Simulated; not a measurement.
## Sb (R-3m, 2 atoms in the cell): phonons up a ladder of methods

Which level is worth its cost for the vibrations of Sb (R-3m, 2 atoms in the cell)?

Main program and level: unnamed code; DFT PBEsol, scalar-relativistic, plane waves, PAW, in the first sound run; inputs show where later runs differ.

The experiments to compare with:

“Effect of pressure on the Raman modes of antimony” (2006, arxiv:cond-mat/0608676) quotes from earlier work for Sb, A7 (Sb-I) (quoted from earlier work, 4 K): lattice constant a (a, hexagonal cell) 4.3007 Å.

“Two-dimensional antimonene single crystals grown by van der Waals epitaxy” (2016, pmc:5116078) reports for Sb, rhombohedral beta-phase (grey arsenic type), by Raman spectroscopy, 532 nm excitation, Lorentz fit (bulk-thickness antimony): Raman mode (Eg, in-plane) 110.7 cm⁻¹; Raman mode (A1g, out-of-plane) 149.2 cm⁻¹.

## (1) The starting structure

Symmetry: R-3m, No. 166, trigonal system. Conventional cell: a = 4.308 Å, b = 4.308 Å, c = 11.274 Å, α = 90.00°, β = 90.00°, γ = 120.00°. Nearest to Sb lie 3 Sb at 2.91 Å.

Coordinates:

```cif
data_structure
_symmetry_space_group_name_H-M 'R-3m:H'
_symmetry_Int_Tables_number 166
_cell_length_a 4.3084
_cell_length_b 4.3084
_cell_length_c 11.2740
_cell_angle_alpha 90.000
_cell_angle_beta 90.000
_cell_angle_gamma 120.000
_cell_volume 181.23
loop_
_atom_site_label
_atom_site_type_symbol
_atom_site_symmetry_multiplicity
_atom_site_Wyckoff_symbol
_atom_site_fract_x
_atom_site_fract_y
_atom_site_fract_z
_atom_site_occupancy
Sb1 Sb 6 c 0.33333 0.66667 0.90016 1
```

## (2) Bringing the structure to rest

The cell and atoms are relaxed, since residual forces and stress would shift the frequencies.

The input, input.yaml:

```yaml
crystal:
  lattice:
    - [2.1542, 1.2437279499, 3.758]
    - [-2.1542, 1.2437279499, 3.758]
    - [0.0, -2.4874558998, 3.758]
  atoms:
    - { symbol: Sb, position: [0.23349, 0.23349, 0.23349] }
    - { symbol: Sb, position: [0.76651, 0.76651, 0.76651] }
kpoints:
  mp_grid: { grid: [12, 12, 12] }
hamiltonian:
  xc: pbesol
scf:
  occupations: { method: gaussian, width: 0.1 }
output:
  forces: true
  stress: true
  eigenvalues: true
relax:
  adjacent_minimum: "off"
  f_tol: 0.005
  max_steps: 80
  cell: { stress_tol: 0.05 }
```

Launch:

```console
$ dft run input.yaml --threads 4 --pin off --max-ram 16384MiB --backend cpu --events-out ev --progress --plain --runs-dir out
```

Numbers of over 12 decimals in the logs are rounded to 6 here.

The log of the run:

```text
Engine: dft, aarch64-unknown-linux-gnu
Pseudopotentials: kind: paw
Pseudopotential: Sb, paw, valence charge 15, recommended cutoff 420 eV (normal), Sb.paw
Functional definition: PBEsol
  exchange = pbesol_x
  correlation = pbesol_c
Crystal: 2 atoms, lattice volume = 60.411 Å³
Basis set: ecut = 420 eV, 1195 PW (Γ), exchange–correlation on 64×64×64 points (8 copies of the dense FFT grid, shifted against one another)
Bands: 19, of which v1, the nominal top of the filled ones, is band 15 counted from 1 (14 counted from 0)
Symmetry: 12 space group operations
Space group: R-3m (ITA 166), of the structure as read, at distance tolerance 3.9e-5 Å
k-points: 189 of 1728
Non-local potential: Sb, projectors of the file, l = 0: 2, l = 1: 2, l = 2: 2, l = 3: 2
PAW form: soft (Blöchl's): semilocal exchange-correlation on the pseudo side does not see the compensation charge
PAW frozen core: Sb, regenerated for the run's functional, and the local potential with it (the file was generated under x = pbe(κ = 0.804, μ = 0.219515), c = pbe(β = 0.066725))
PAW one-centre angular grid: Sb, 590 points (default); XC on 64 Gauss nodes
Initial density: superposition of atomic densities (neutral atoms: chi_scale 0, normalization atom), corrected by the library's trained network
Initial wavefunctions: pseudopotential atomic-orbital guess
Functional: x = pbesol(κ = 0.804, μ = 0.123457), c = pbesol(β = 0.046)
SCF iter   1: F=—  HF=-12816.169973 eV  |F-HF|=—  |Δ(HF+E_count)|=         —  Δρ=2.61e-3  dr2=3.21e-3  ethr=1.77e-3  ⟨swp⟩=5.9  Hψ=18113  notcnv=0
preconditioner: auto → none  [insulator: Δε(μ)=0.142 eV  Ē_g=8.654 eV  σ=0.100 eV  W_gap=0.64  n_scr=14 (ndim 8)  ℏωp=15.1 eV  f_vac=0.002  D(μ)=0.11/eV (n_scr^D=0)  ε∞_Penn≈4.0]
SCF iter   2: F=—  HF=-12816.167217 eV  |F-HF|=—  |Δ(HF+E_count)|=   2.76e-3  Δρ=1.30e-3  dr2=5.00e-4  ethr=1.07e-5  ⟨swp⟩=2.7  Hψ=8026  notcnv=0
SCF iter   3: F=—  HF=-12816.167108 eV  |F-HF|=—  |Δ(HF+E_count)|=   1.09e-4  Δρ=3.58e-4  dr2=4.70e-5  ethr=1.67e-6  ⟨swp⟩=2.0  Hψ=6428  notcnv=0
SCF iter   4: F=—  HF=-12816.167114 eV  |F-HF|=—  |Δ(HF+E_count)|=   5.77e-6  Δρ=9.84e-5  dr2=3.23e-6  ethr=1.57e-7  ⟨swp⟩=2.7  Hψ=6483  notcnv=0
SCF iter   5: F=—  HF=-12816.167115 eV  |F-HF|=—  |Δ(HF+E_count)|=   1.37e-6  Δρ=2.32e-5  dr2=2.11e-7  ethr=1.08e-8  ⟨swp⟩=2.0  Hψ=6427  notcnv=0
SCF iter   6: F=-12816.167115 eV  HF=-12816.167115 eV  |F-HF|=3.27e-11  |Δ(HF+E_count)|=   1.15e-7  Δρ=1.69e-6  dr2=1.02e-9  ethr=3.33e-10  ⟨swp⟩=6.1  Hψ=17745  notcnv=0
SCF 1 converged in 6 iterations: F = -12816.167115 eV  dr2 = 1.02e-9
  greatest PAW one-centre occupation: 0.996 electrons in one spin orbital (limit 2), on the Sb atom at site 1 (counted from 0), in its partial waves of l = 2
relax step   1: F+E_penalty+E_count = -12816.16711517 eV  Δ(F+E_penalty+E_count) = +0.000e0 eV  max|allowed force component| = 1.385e-1 eV/Å  Δτ_max = 0.0000 Å  P = +0.039 GPa  Ω = 60.411 Å³  (6 SCF iters, dr2 threshold 1.00e-7 eV, accepted)
Crystal: 2 atoms, lattice volume = 60.137 Å³
Basis set: ecut = 420 eV, 1171 PW (Γ), exchange–correlation on 64×64×64 points (8 copies of the dense FFT grid, shifted against one another)
Initial density: handed on by an earlier stage of this run
Initial wavefunctions: those handed on with the density
iter 1 solved again at ethr=2.14e-6 eV; its pass at ethr=3.10e-3 eV (dr2=6.43e-4 eV) is discarded
SCF iter   1: F=—  HF=-12816.170443 eV  |F-HF|=—  |Δ(HF+E_count)|=         —  Δρ=1.15e-3  dr2=6.70e-4  ethr=2.14e-6  ⟨swp⟩=2.1  Hψ=22520  notcnv=0
preconditioner: auto → none  [insulator: Δε(μ)=0.132 eV  Ē_g=8.643 eV  σ=0.100 eV  W_gap=0.64  n_scr=14 (ndim 8)  ℏωp=15.1 eV  f_vac=0.001  D(μ)=0.15/eV (n_scr^D=0)  ε∞_Penn≈4.1]
SCF iter   2: F=—  HF=-12816.170283 eV  |F-HF|=—  |Δ(HF+E_count)|=   1.60e-4  Δρ=5.47e-4  dr2=8.89e-5  ethr=2.14e-6  ⟨swp⟩=2.9  Hψ=6338  notcnv=0
SCF iter   3: F=—  HF=-12816.170272 eV  |F-HF|=—  |Δ(HF+E_count)|=   1.12e-5  Δρ=1.59e-4  dr2=1.13e-5  ethr=2.96e-7  ⟨swp⟩=2.7  Hψ=6508  notcnv=0
iter 4 did not close the SCF: its close was put off for the readings that it lacked (scf_convergence_deferred on its scf_iter line)
SCF iter   4: F=-12816.170270 eV  HF=-12816.170270 eV  |F-HF|=5.34e-9  |Δ(HF+E_count)|=   1.81e-6  Δρ=2.49e-5  dr2=1.80e-7  ethr=3.78e-8  ⟨swp⟩=2.2  Hψ=5879  notcnv=0
iter 5 did not close the SCF: its close was put off for the readings that it lacked (scf_convergence_deferred on its scf_iter line)
SCF iter   5: F=-12816.170270 eV  HF=-12816.170270 eV  |F-HF|=3.58e-10  |Δ(HF+E_count)|=   2.37e-8  Δρ=5.06e-6  dr2=9.81e-9  ethr=5.99e-10  ⟨swp⟩=2.5  Hψ=6369  notcnv=0
SCF iter   6: F=-12816.170270 eV  HF=-12816.170270 eV  |F-HF|=1.82e-11  |Δ(HF+E_count)|=  6.84e-10  Δρ=3.10e-7  dr2=3.04e-11  ethr=3.27e-11  ⟨swp⟩=2.2  Hψ=11645  notcnv=0
SCF 2 converged in 6 iterations: F = -12816.170270 eV  dr2 = 3.04e-11
relax step   2: F+E_penalty+E_count = -12816.17027014 eV  Δ(F+E_penalty+E_count) = -3.155e-3 eV  max|allowed force component| = 5.950e-2 eV/Å  Δτ_max = 0.0246 Å  P = -0.381 GPa  Ω = 60.137 Å³  energy of the carried Pulay correction = +6.025e-5 eV  (6 SCF iters, dr2 threshold 2.00e-7 eV, accepted)
Crystal: 2 atoms, lattice volume = 59.743 Å³
Basis set: ecut = 420 eV, 1183 PW (Γ), exchange–correlation on 64×64×64 points (8 copies of the dense FFT grid, shifted against one another)
iter 1 solved again at ethr=1.23e-7 eV; its pass at ethr=3.10e-3 eV (dr2=3.70e-5 eV) is discarded
SCF iter   1: F=—  HF=-12816.171812 eV  |F-HF|=—  |Δ(HF+E_count)|=         —  Δρ=2.48e-4  dr2=3.81e-5  ethr=1.23e-7  ⟨swp⟩=2.9  Hψ=24317  notcnv=0
preconditioner: auto → none  [insulator: Δε(μ)=0.129 eV  Ē_g=8.679 eV  σ=0.100 eV  W_gap=0.55  n_scr=14 (ndim 8)  ℏωp=15.2 eV  f_vac=0.000  D(μ)=0.12/eV (n_scr^D=0)  ε∞_Penn≈4.1]
SCF iter   2: F=—  HF=-12816.171808 eV  |F-HF|=—  |Δ(HF+E_count)|=   3.99e-6  Δρ=1.24e-4  dr2=6.79e-6  ethr=1.23e-7  ⟨swp⟩=1.5  Hψ=3722  notcnv=0
SCF iter   3: F=—  HF=-12816.171809 eV  |F-HF|=—  |Δ(HF+E_count)|=   6.07e-7  Δρ=2.89e-5  dr2=4.95e-7  ethr=2.26e-8  ⟨swp⟩=2.3  Hψ=6458  notcnv=0
iter 4 did not close the SCF: its close was put off for the readings that it lacked (scf_convergence_deferred on its scf_iter line)
SCF iter   4: F=-12816.171809 eV  HF=-12816.171809 eV  |F-HF|=3.63e-9  |Δ(HF+E_count)|=   1.12e-7  Δρ=6.33e-6  dr2=1.93e-8  ethr=1.65e-9  ⟨swp⟩=2.0  Hψ=6429  notcnv=0
iter 5 did not close the SCF: its close was put off for the readings that it lacked (scf_convergence_deferred on its scf_iter line)
SCF iter   5: F=-12816.171809 eV  HF=-12816.171809 eV  |F-HF|=1.82e-10  |Δ(HF+E_count)|=  7.06e-10  Δρ=9.92e-7  dr2=4.68e-10  ethr=6.43e-11  ⟨swp⟩=2.5  Hψ=5416  notcnv=0
SCF iter   6: F=-12816.171809 eV  HF=-12816.171809 eV  |F-HF|=1.82e-12  |Δ(HF+E_count)|=  2.73e-11  Δρ=1.86e-7  dr2=1.86e-11  ethr=1.56e-12  ⟨swp⟩=1.0  Hψ=10429  notcnv=0
SCF 3 converged in 6 iterations: F = -12816.171809 eV  dr2 = 1.86e-11
relax step   3: F+E_penalty+E_count = -12816.17180860 eV  Δ(F+E_penalty+E_count) = -1.538e-3 eV  max|allowed force component| = 1.219e-2 eV/Å  Δτ_max = 0.0001 Å  P = -0.060 GPa  Ω = 59.743 Å³  energy of the carried Pulay correction = +1.471e-4 eV  (6 SCF iters, dr2 threshold 2.00e-7 eV, accepted)
[...]
relax step   4: F+E_penalty+E_count = -12816.17194269 eV  Δ(F+E_penalty+E_count) = -1.341e-4 eV  max|allowed force component| = 7.970e-4 eV/Å  Δτ_max = 0.0003 Å  P = +0.001 GPa  Ω = 59.644 Å³  energy of the carried Pulay correction = +1.691e-4 eV  (6 SCF iters, dr2 threshold 8.06e-8 eV, accepted)
Basis set: ecut = 420 eV, 1183 PW (Γ), exchange–correlation on 60×60×60 points (8 copies of the dense FFT grid, shifted against one another)
Initial wavefunctions: pseudopotential atomic-orbital guess (no wavefunctions were taken with the density)
iter 1 solved again at ethr=5.11e-7 eV; its pass at ethr=3.10e-3 eV (dr2=1.53e-4 eV) is discarded
SCF iter   1: F=—  HF=-12816.171768 eV  |F-HF|=—  |Δ(HF+E_count)|=         —  Δρ=1.99e-5  dr2=2.79e-8  ethr=5.11e-7  ⟨swp⟩=2.9  Hψ=26738  notcnv=0
eigensolver tolerance schedule: the retry pair's looser diagonalisation over-reported the residual by 5491.13 of it (diagonalisation noise at 9.65 of the residual, at the tolerance the schedule requests for it); recorded, not acted on — ethr = c·dr2/N_el stays at c = 1.0e-1
SCF iter   2: F=—  HF=-12816.171769 eV  |F-HF|=—  |Δ(HF+E_count)|=   1.13e-6  Δρ=1.02e-5  dr2=7.63e-9  ethr=9.31e-11  ⟨swp⟩=2.9  Hψ=7013  notcnv=0
SCF iter   3: F=—  HF=-12816.171769 eV  |F-HF|=—  |Δ(HF+E_count)|=   2.01e-8  Δρ=1.50e-6  dr2=1.51e-9  ethr=2.54e-11  ⟨swp⟩=2.0  Hψ=6429  notcnv=0
SCF iter   4: F=—  HF=-12816.171769 eV  |F-HF|=—  |Δ(HF+E_count)|=  4.82e-10  Δρ=4.74e-7  dr2=6.37e-11  ethr=5.04e-12  ⟨swp⟩=2.0  Hψ=6426  notcnv=0
iter 5 did not close the SCF: its close was put off for the readings that it lacked (scf_convergence_deferred on its scf_iter line)
SCF iter   5: F=-12816.171769 eV  HF=-12816.171769 eV  |F-HF|=0.00e0  |Δ(HF+E_count)|=  1.64e-11  Δρ=1.95e-7  dr2=1.28e-11  ethr=1.00e-12  ⟨swp⟩=1.0  Hψ=3591  notcnv=0
iter 6 did not close the SCF: its close was put off for the readings that it lacked (scf_convergence_deferred on its scf_iter line)
SCF iter   6: F=-12816.171769 eV  HF=-12816.171769 eV  |F-HF|=1.82e-12  |Δ(HF+E_count)|=  3.64e-12  Δρ=3.37e-8  dr2=3.26e-13  ethr=1.00e-12  ⟨swp⟩=1.0  Hψ=3591  notcnv=0
iter 7 did not close the SCF: its close was put off for the readings that it lacked (scf_convergence_deferred on its scf_iter line)
SCF iter   7: F=-12816.171769 eV  HF=-12816.171769 eV  |F-HF|=7.28e-12  |Δ(HF+E_count)|=    0.00e0  Δρ=3.61e-9  dr2=8.38e-15  ethr=1.00e-12  ⟨swp⟩=1.0  Hψ=3591  notcnv=0
iter 8 did not close the SCF: its close was put off for the readings that it lacked (scf_convergence_deferred on its scf_iter line)
SCF iter   8: F=-12816.171769 eV  HF=-12816.171769 eV  |F-HF|=1.82e-12  |Δ(HF+E_count)|=    0.00e0  Δρ=6.12e-10  dr2=1.81e-16  ethr=1.00e-12  ⟨swp⟩=1.0  Hψ=3591  notcnv=0
SCF iter   9: F=-12816.171769 eV  HF=-12816.171769 eV  |F-HF|=1.82e-12  |Δ(HF+E_count)|=  5.46e-12  Δρ=2.04e-10  dr2=2.19e-17  ethr=1.00e-12  ⟨swp⟩=3.0  Hψ=9724  notcnv=0
SCF 5 converged in 9 iterations: F = -12816.171769 eV  dr2 = 2.19e-17
relax step   5: F+E_penalty+E_count = -12816.17176933 eV  Δ(F+E_penalty+E_count) = +1.734e-4 eV  max|allowed force component| = 8.197e-4 eV/Å  Δτ_max = 0.0000 Å  P = +0.002 GPa  Ω = 59.644 Å³  stress off target by 1.02e-2 GPa  SCF on the basis re-selected at this cell (its energy is not comparable with the rows above)  (9 SCF iters)
basis re-selected at this cell: Δ(F+E_penalty+E_count) = +1.734e-4 eV, ΔP = +0.001 GPa vs the last step (what re-selecting the basis moved, of the pressure what is left beyond the Pulay correction that the steps carried, after the strain that the cell walked since its last selection, with what the two solves' SCF thresholds leave and, on support functions, any second-order correction that the steps lacked; it is no measure of the basis error at this ecutwfc). The dense FFT grid was sized anew with the basis: this SCF ran on 30×30×30 points, the steps before it on 32×32×32, so part of this shift can come from that change (see relax.cell in the input reference). [rest of the remark cut]
SCF converged after 9 iterations
Free energy (F): -12816.171769 eV
Harris-Foulkes:  -12816.171769 eV  (|F-HF|=1.82e-12)
Internal energy: -12816.171172 eV  (E = F + TS)
E sigma→0 (E₀):  -12816.171471 eV
Entropy (-TS):   -0.000598 eV (-0.299 meV/atom)
Fermi energy:    10.039121 eV
--- Per-component energies (eV) ---
  E_band       = -336.398407
  E_kinetic    = 414.949033
  E_local      = -3168.453701  (includes V_loc(G=0)·N_el)
  E_nonlocal   = 728.117592
  E_hartree    = 1435.108463
  E_xc         = -275.143273
  E_vxc        = -193.456697  (∫ρ·V_xc dr)
  E_paw        = -8999.108744  (= ΣΔE_a)
  E_vpaw       = -987.771555  (= ΣTr[D̂ρ^β])
  E_aug_tail   = -0.000004  (compensation charges beyond the density's cutoff)
  E_ewald      = -2952.304251
  E_core_change = 0.663714  (= ΣΔE_core)
  E_smearing   = -0.000598  (= −TS)
  E_closure    = 0.000000  (closes the sum)
  Σ components = -12816.171769   (vs F -12816.171769, Δ=0.00e0)
--- Forces (eV/Å), atoms counted from 1 ---
  atom   1  Sb     0.00000000    -0.00000000     0.00081971
  atom   2  Sb    -0.00000000     0.00000000    -0.00081971
  max |Σ_I F_I| component: 1.85e-17 eV/Å
--- Stress (GPa, compression-positive) ---
       -0.001976      -0.000000      -0.000000
       -0.000000      -0.001976      -0.000000
       -0.000000       0.000000       0.010248
  P = ⅓ Tr σ = 0.0021 GPa (0.021 kbar)
--- Band table (eV; the first three rows and the last of 189) ---
  k-point 0: bands = [... 11 lower, 5.3416, 8.1238, 8.2755, 8.2755, 12.4014, 12.8981, 12.8981, 15.0832]
  k-point 1: bands = [... 11 lower, 4.9694, 8.1472, 8.2658, 8.4500, 12.3143, 12.6708, 12.6754, 14.7693]
  k-point 2: bands = [... 11 lower, 4.1119, 8.1665, 8.2471, 8.8001, 11.9516, 12.1228, 12.1334, 14.6139]
  k-point 188: bands = [... 11 lower, 0.9401, 8.8276, 8.8276, 9.6036, 10.0544, 10.0544, 11.0117, 17.3446]
--- Relaxed structure (4 steps of the walk, 4 accepted, 1 SCFs on fresh bases) ---
  F+E_penalty+E_count = -12816.17176933 eV   max|allowed force component| = 8.197e-4 eV/Å   (the final SCF, on the basis selected at the relaxed cell)
  cell:  # Å, volume = 59.6435 Å³
    - [2.161027, 1.247669, 3.686825]
    - [-2.161027, 1.247669, 3.686825]
    - [0, -2.495339, 3.686825]
  atoms:
    - { symbol: Sb, position: [0.235686, 0.235686, 0.235686] }
    - { symbol: Sb, position: [0.764314, 0.764314, 0.764314] }
```

Run time: 12 s. Hardware: 4 threads of Arm Neoverse V2, shared host; peak memory 0.5 GiB; 47 s of CPU time.

Step by step:

```tsv
step	energy less that of the first step (eV)	largest force component (eV/Å)	pressure (GPa)	volume (Å³)
1	0.0000	0.1385	0.04	60.41
2	-0.0032	0.0595	-0.38	60.14
3	-0.0047	0.0122	-0.06	59.74
4	-0.0048	0.0008	0.00	59.64
5*	-0.0047	0.0008	0.00	59.64
```

Relaxation steps marked * repeat the geometry before them on a plane-wave basis chosen anew for their cell, so energy and pressure can jump there.

Forces are held to the 12 operations that the run works with; a distortion that breaks them can't arise in this run.

```tsv
conventional cell, symmetrised	before	after	change
a (Å)	4.308	4.322	+0.3 %
b (Å)	4.308	4.322	+0.3 %
c (Å)	11.274	11.060	-1.9 %
volume (Å³/atom)	30.21	29.82	-1.3 %
```

The atoms that moved most (Å, as changes of fractional coordinates times the final cell):

```tsv
atom	dx	dy	dz	length
Sb1	0.000	0.000	0.024	0.024
Sb2	0.000	0.000	-0.024	0.024
```

The relaxed structure:

```xyz
2
Lattice="2.1610 1.2477 3.6868 -2.1610 1.2477 3.6868 0.0000 -2.4953 3.6868" Properties=species:S:1:pos:R:3 pbc="T T T"
Sb    0.0000    0.0000    2.6068
Sb    0.0000    0.0000    8.4537
```

This step gave:

| Item | Value |
| --- | --- |
| pressure | 0.002099 GPa |
| volume per atom | 29.82 Å³ |
| gap on the k-mesh | 0 eV |

In this step the volume went from 30.21 to 29.82 Å³/atom.

## (3) Tight relaxation

Phonons need a cell at rest on their own settings, so the relaxation is repeated with tight tolerances on forces and stress, using the mesh and the filling of the phonon run that follows.

input.yaml, the sections that differ from step 2:

```yaml
crystal:
  lattice:
    - [2.1610267054, 1.2476693501, 3.6868246378]
    - [-2.1610267054, 1.2476693501, 3.6868246378]
    - [0.0, -2.4953387002, 3.6868246378]
  atoms:
    - { symbol: Sb, position: [0.2356859574, 0.2356859574, 0.2356859574] }
    - { symbol: Sb, position: [0.7643140426, 0.7643140426, 0.7643140426] }
scf:
  occupations: { method: methfessel_paxton, width: 0.2 }
relax:
  adjacent_minimum: "off"
  f_tol: 0.001
  max_steps: 60
  cell: { stress_tol: 0.01 }
# kpoints, hamiltonian, output: as in step 2
```

The log of the run:

```text
[...]
Crystal: 2 atoms, lattice volume = 59.644 Å³
Basis set: ecut = 420 eV, 1183 PW (Γ), exchange–correlation on 60×60×60 points (8 copies of the dense FFT grid, shifted against one another)
Bands: 19, of which v1, the nominal top of the filled ones, is band 15 counted from 1 (14 counted from 0)
Symmetry: 12 space group operations
[...]
k-points: 189 of 1728
[...]
k-point 188: bands = [... 11 lower, 0.9398, 8.8170, 8.8170, 9.5914, 10.0498, 10.0498, 11.0066, 17.3312]
--- Relaxed structure (3 steps of the walk, 3 accepted, 1 SCFs on fresh bases) ---
[...]
cell:  # Å, volume = 59.6744 Å³
    - [2.161390, 1.247879, 3.687495]
    - [-2.161390, 1.247879, 3.687495]
    - [1.6527572462708906e-19, -2.495758, 3.687495]
  atoms:
    - { symbol: Sb, position: [0.235613, 0.235613, 0.235613] }
    - { symbol: Sb, position: [0.764387, 0.764387, 0.764387] }
[key lines of the parts left out:]
SCF converged after 6 iterations
Free energy (F): -12816.170679 eV
Fermi energy:    10.053780 eV
P = ⅓ Tr σ = -0.0014 GPa (-0.014 kbar)
```

The job ended after 8.8 s (4 threads; peak memory 0.49 GiB).

Little changed from the start: no atom moved by 0.005 Å and no cell edge by 0.1 %.

Numbers from this step:

- pressure: -0.001393 GPa
- volume per atom: 29.84 Å³

The largest force component left is 0.37 meV/Å and the pressure is -0.001 GPa, within the tolerances set. The cell now holds 29.84 Å³/atom.

(Continued in part 2 of 3.)

[Logs are printed without paths, hosts, clocks, repeated set-up lines and the standing remarks that a program may print on its own settings, such as how far it seeks lower states.]

[Hosts, paths, dates, database ids (printed as entryN), source tags and the programs' standing remarks are cut or masked in the printed files.]
